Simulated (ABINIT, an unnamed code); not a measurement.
# KSc2F7 (Cmmm): one start, several treatments of the self-energy, part 2 of 2

Aim: compare treatments of exchange, screening and correlation for the gap of KSc2F7 (Cmmm).

ABINIT 10.8.3; PBEsol and many-body steps on it, plane waves. Known limits of the many-body steps: not at the basis limit; coarse k mesh.

So far. Step 5 (G0W0, von der Linden-Horsch plasmon pole): Against G0W0 in ABINIT (2×2×4 mesh, 169 bands, screening to 141.5 eV, Godby-Needs plasmon pole), the gap moves by +0.421 eV. Step 6 (G0W0, Hybertsen-Louie plasmon pole): Against G0W0 in ABINIT (2×2×4 mesh, 169 bands, screening to 141.5 eV, Godby-Needs plasmon pole), the gap moves by +0.879 eV.

## Step 7: One-shot Hartree-Fock

This step: one-shot Hartree-Fock on PBEsol, plane waves, norm-conserving pseudopotentials.

run.abi

```
acell 3*1.0 Angstrom
rprim 
  3.272067975100 -5.294810533200 0.000000000000
  3.272067975100 5.294810533200 0.000000000000
  0.000000000000 0.000000000000 4.048344840000
ntypat 3
znucl 19 21 9
natom 10
typat 1 2 2 3 3 3 3 3 3 3
xred 
  0.000000000000 0.000000000000 0.000000000000
  0.306578570000 0.693421430000 0.500000000000
  0.693421430000 0.306578570000 0.500000000000
  0.296803150000 0.703196850000 0.000000000000
  0.703196850000 0.296803150000 0.000000000000
  0.333230630000 0.045284620000 0.500000000000
  0.666769370000 0.954715380000 0.500000000000
  0.045284620000 0.333230630000 0.500000000000
  0.954715380000 0.666769370000 0.500000000000
  0.500000000000 0.500000000000 0.500000000000
pp_dirpath "pseudos"
pseudos "K.upf, Sc.upf, F.upf"
ecut 36
ngkpt 2 2 4
nshiftk 1
shiftk 0 0 0
kptopt 1
chksymbreak 0
istwfk *1
occopt 1
irdwfk 1
optdriver 4
nband 44
gwcalctyp 5
ecutsigx 36
symsigma 1
nkptgw 2
kptgw 
  0.0000000000 0.0000000000 0.0000000000
  0.5000000000 0.5000000000 0.0000000000
bdgw 
  39 42
  39 42
ixc_sigma 40
fftgw 31
indata_prefix "in"
outdata_prefix "out"
tmpdata_prefix "tmp"
```

Started as:

```
$ OMP_NUM_THREADS=1 mpirun -n 4 abinit run.abi > log
```

Numbers of over 12 decimals in the logs are rounded to 6 here.

What it wrote:

```text
.Version 10.8.3 of ABINIT. v10.8.2 released Aug 2026.

 Symmetries : space group Cm m m (# 65); Bravais oC (1-face-center ortho.)
[... echo of the input left out ...]
== DATASET  1 ==================================================================
-   mpi_nproc: 4, omp_nthreads: 1 (-1 if OMP is not activated)

--- !DatasetInfo
iteration_state: {dtset: 1, }
dimensions: {natom: 10, nkpt: 9, mband: 44, nsppol: 1, nspinor: 1, nspden: 1, mpw: 9820, }
cutoff_energies: {ecut:  36.0, pawecutdg:  -1.0, }
[...]
Band     E0 <VxcDFT>   SigX SigC(E0)      Z dSigC/dE  Sig(E)    E-E0       E
[...]
41   6.076 -17.530  -9.351   0.000   1.000   0.000  -9.351   8.179  14.255
       42   6.337 -18.004  -9.503   0.000   1.000   0.000  -9.503   8.500  14.838

== END DATASET(S) ==============================================================
================================================================================

 -outvars: echo values of variables after computation  --------
           etotal      0.0000000000E+00
            nband          44
             nkpt           9
          spgroup          65
 [... the other variables as echoed above ...]

 Calculation completed.
```

This step gave:

```
quasiparticle gap on the points computed              : 21.40 eV
starting gap on the mesh                              : 5.867 eV
k of the valence top                                  : 0, 0, 0
k of the conduction bottom                            : 0.5, 0.5, 0
least direct quasiparticle gap on the computed points : 21.48 eV
```

Against G0W0 in ABINIT (2×2×4 mesh, 169 bands, screening to 141.5 eV, Godby-Needs plasmon pole), the gap moves by +10.672 eV.

## Step 8: Screening, 2×2×4 mesh, 169 bands, screening to 141.5 eV

This step: RPA screening on PBEsol, plane waves, norm-conserving pseudopotentials.

run.abi, as its differences from that of step 7:

```diff
@@ -31,16 +31,14 @@
 irdwfk 1
-optdriver 4
-nband 44
-gwcalctyp 5
-ecutsigx 36
-symsigma 1
-nkptgw 2
-kptgw 
-  0.0000000000 0.0000000000 0.0000000000
-  0.5000000000 0.5000000000 0.0000000000
-bdgw 
-  39 42
-  39 42
-ixc_sigma 40
-fftgw 31
+optdriver 3
+nband 169
+ecuteps 5.2
+inclvkb 2
+awtr 1
+symchi 1
+gwcalctyp 2
+nfreqre 16
+freqremax 40 eV
+nfreqim 8
+spmeth 1
+nomegasf 120
 indata_prefix "in"
```

What it wrote:

```text
.Version 10.8.3 of ABINIT. v10.8.2 released Aug 2026.

 Symmetries : space group Cm m m (# 65); Bravais oC (1-face-center ortho.)
[... echo of the input left out ...]
== DATASET  1 ==================================================================
-   mpi_nproc: 4, omp_nthreads: 1 (-1 if OMP is not activated)

--- !DatasetInfo
iteration_state: {dtset: 1, }
dimensions: {natom: 10, nkpt: 9, mband: 169, nsppol: 1, nspinor: 1, nspden: 1, mpw: 9820, }
cutoff_energies: {ecut:  36.0, pawecutdg:  -1.0, }
electrons: {nelect:   8.00000000E+01, charge:   0.00000000E+00, occopt:   1.00000000E+00, tsmear:   1.00000000E-02, }

 SCREENING: Calculation of the susceptibility and dielectric matrices

 Based on a program developped by R.W. Godby, V. Olevano, G. Onida, and L. Reining.
 Incorporated in ABINIT by V. Olevano, G.-M. Rignanese, and M. Torrent.
.Using double precision arithmetic ; gwpc =  8

[... cell and pseudopotentials left out ...]
--------------------------------------------------------------------------------

 ==== K-mesh for the wavefunctions ====
 Number of points in the irreducible wedge :     9
[... list of points left out ...]
 Together with  8 symmetry operations and time-reversal symmetry
 yields    16 points in the full Brillouin Zone.

 ==== Q-mesh for the screening function ====
 Number of points in the irreducible wedge :     9
[... list of points left out ...]
 Together with  8 symmetry operations and time-reversal symmetry
 yields    16 points in the full Brillouin Zone.

 setmesh: FFT mesh size selected  =    40x   40x   30
          total number of points  =        48000

 vcoul_init : cutoff-mode = AUXILIARY_FUNCTION
 q-points for optical limit:   1
     1)      0.000010    0.000020    0.000030

- screening: taking advantage of time-reversal symmetry
- Maximum band index for partially occupied states nbvw = 40
- Remaining bands to be divided among processors   nbcw = 129
- Number of bands treated by each node ~32

 Number of electrons calculated from density =   80.0000; Expected =   80.0000
 average of density, n =  0.084511
 r_s =    1.4136
 omega_plasma =   28.0422 [eV]

 calculating chi0 at frequencies [eV] :
  1    0.000000E+00    0.000000E+00
  2    2.666667E+00    0.000000E+00
  3    5.333333E+00    0.000000E+00
[...]
23    0.000000E+00    7.141862E+01
 24    0.000000E+00    1.005582E+02

--------------------------------------------------------------------------------
  q-point number  1        q = ( 0.000000, 0.000000, 0.000000) [r.l.u.]
--------------------------------------------------------------------------------
[... chi0 elements left out ...]
  [... further frequencies ...]

 No. of calculated frequencies >  15, stop printing
 For q-point:  0.000010 0.000020 0.000030
  dielectric constant =   2.3188
  dielectric constant without local fields =   2.4864

  Average fulfillment of the sum rule on Im[epsilon] for q-point    1 :     45.79  [%]
[... wings left out ...]
  q-point number  2        q = ( 0.500000, 0.000000, 0.000000) [r.l.u.]
--------------------------------------------------------------------------------
[... chi0 elements left out ...]
  [... further frequencies ...]

 No. of calculated frequencies >  15, stop printing
  Average fulfillment of the sum rule on Im[epsilon] for q-point    2 :     51.85  [%]

 [... 7 further q-points ...]
```

Numbers from this step:

| Quantity | Value |
| --- | --- |
| ε∞ with local fields, on this mesh, along the program's q direction | 2.319 |
| the same without local fields | 2.486 |
| plasma frequency | 28.04 eV |
| plane waves in the screening matrix | 531 |

## Step 9: G0W0, contour deformation

This step: G0W0 on PBEsol, plane waves, norm-conserving pseudopotentials.

run.abi, as its differences from that of step 8:

```diff
@@ -31,14 +31,17 @@
 irdwfk 1
-optdriver 3
+optdriver 4
 nband 169
+gwcalctyp 2
+ecutsigx 36
+symsigma 1
+nkptgw 2
+kptgw 
+  0.0000000000 0.0000000000 0.0000000000
+  0.5000000000 0.5000000000 0.0000000000
+bdgw 
+  39 42
+  39 42
 ecuteps 5.2
-inclvkb 2
-awtr 1
-symchi 1
-gwcalctyp 2
-nfreqre 16
-freqremax 40 eV
-nfreqim 8
-spmeth 1
-nomegasf 120
+irdscr 1
+gwmem 01
 indata_prefix "in"
```

What it wrote:

```text
.Version 10.8.3 of ABINIT. v10.8.2 released Aug 2026.

 Symmetries : space group Cm m m (# 65); Bravais oC (1-face-center ortho.)
[... echo of the input left out ...]
== DATASET  1 ==================================================================
-   mpi_nproc: 4, omp_nthreads: 1 (-1 if OMP is not activated)

--- !DatasetInfo
iteration_state: {dtset: 1, }
dimensions: {natom: 10, nkpt: 9, mband: 169, nsppol: 1, nspinor: 1, nspden: 1, mpw: 9820, }
cutoff_energies: {ecut:  36.0, pawecutdg:  -1.0, }
[...]
Band     E0 <VxcDFT>   SigX SigC(E0)      Z dSigC/dE  Sig(E)    E-E0       E
[...]
42   6.337 -18.004  -9.503  -4.323   0.798  -0.253 -14.671   3.333   9.670
       42   0.000   0.000   0.000  -0.000   0.000   0.000  -0.000  -0.000  -0.000

== END DATASET(S) ==============================================================
================================================================================

 -outvars: echo values of variables after computation  --------
           etotal      0.0000000000E+00
            nband         169
             nkpt           9
          spgroup          65
 [... the other variables as echoed above ...]

 Calculation completed.
```

This step gave:

- G0W0 gap on the points computed: 10.61 eV
- starting gap on the mesh: 5.867 eV
- k of the valence top: 0, 0, 0
- k of the conduction bottom: 0.5, 0.5, 0
- least direct G0W0 gap on the computed points: 10.66 eV

Against G0W0 in ABINIT (2×2×4 mesh, 169 bands, screening to 141.5 eV, Godby-Needs plasmon pole), the gap moves by −0.122 eV.

## Step 10: Side by side

```csv
run,mesh,bands,screening cutoff (eV),DFT gap (eV),gap on the mesh (eV),direct (eV),ε∞ used
"G0W0, Godby-Needs plasmon pole",2×2×4,169,141.5,5.867,10.727,10.791,2.32
"G0W0, von der Linden-Horsch plasmon pole",2×2×4,169,141.5,5.867,11.148,11.220,2.32
"G0W0, Hybertsen-Louie plasmon pole",2×2×4,169,141.5,5.867,11.606,11.669,2.32
one-shot Hartree-Fock,2×2×4,-,-,5.867,21.399,21.476,-
"G0W0, contour deformation",2×2×4,169,141.5,5.867,10.605,10.661,2.32
```

## Step 11: Results

- G0W0, Godby-Needs plasmon pole: 10.727 eV
- G0W0, von der Linden-Horsch plasmon pole: 11.148 eV
- G0W0, Hybertsen-Louie plasmon pole: 11.606 eV
- one-shot Hartree-Fock: 21.399 eV
- G0W0, contour deformation: 10.605 eV
- known limits: not at the basis limit; coarse k mesh

What this shows: G0W0, von der Linden-Horsch plasmon pole: +0.421 eV against G0W0, Godby-Needs plasmon pole. G0W0, Hybertsen-Louie plasmon pole: +0.879 eV against G0W0, Godby-Needs plasmon pole. One-shot Hartree-Fock: +10.672 eV against G0W0, Godby-Needs plasmon pole. G0W0, contour deformation: −0.122 eV against G0W0, Godby-Needs plasmon pole. Bare exchange alone opens the gap to 21.40 eV; against G0W0, correlation takes back 10.67 eV. Bands and cutoff are finite, so the gap is not at the basis limit. The miss can reach some tenths of an eV and take either sign; the mesh is an error of its own. In the G0W0 runs levels were corrected at 2 k points alone, so a gap called «on the mesh» is the least over those, and an edge elsewhere would be missed. The 2×2×4 mesh is coarse for this cell, which bears on the long-range parts of exchange and screening.

[Paths, hosts, dates, memory and timing lines, banners, echoed tables and standing remarks are left out of the program output.]

[Logs are printed without paths, hosts, clocks, repeated set-up lines and the standing remarks that a program may print on its own settings, such as how far it seeks lower states.]

[Runs of the session that timed out or met a known fault of the program may be left out.]

[Hosts, paths, dates, database ids (printed as entryN), source tags and the programs' standing remarks are cut or masked in the printed files.]

[G0W0 gaps are taken among the corrected bands and points alone; a level outside them can change the order at an edge.]

[Where the unnamed code stands beside ABINIT at settings called matched, ABINIT's density can come from a denser mesh and the files from another edition; pairs whose starting gaps differed by over 0.03 eV were left out, so agreement reads better than it is.]
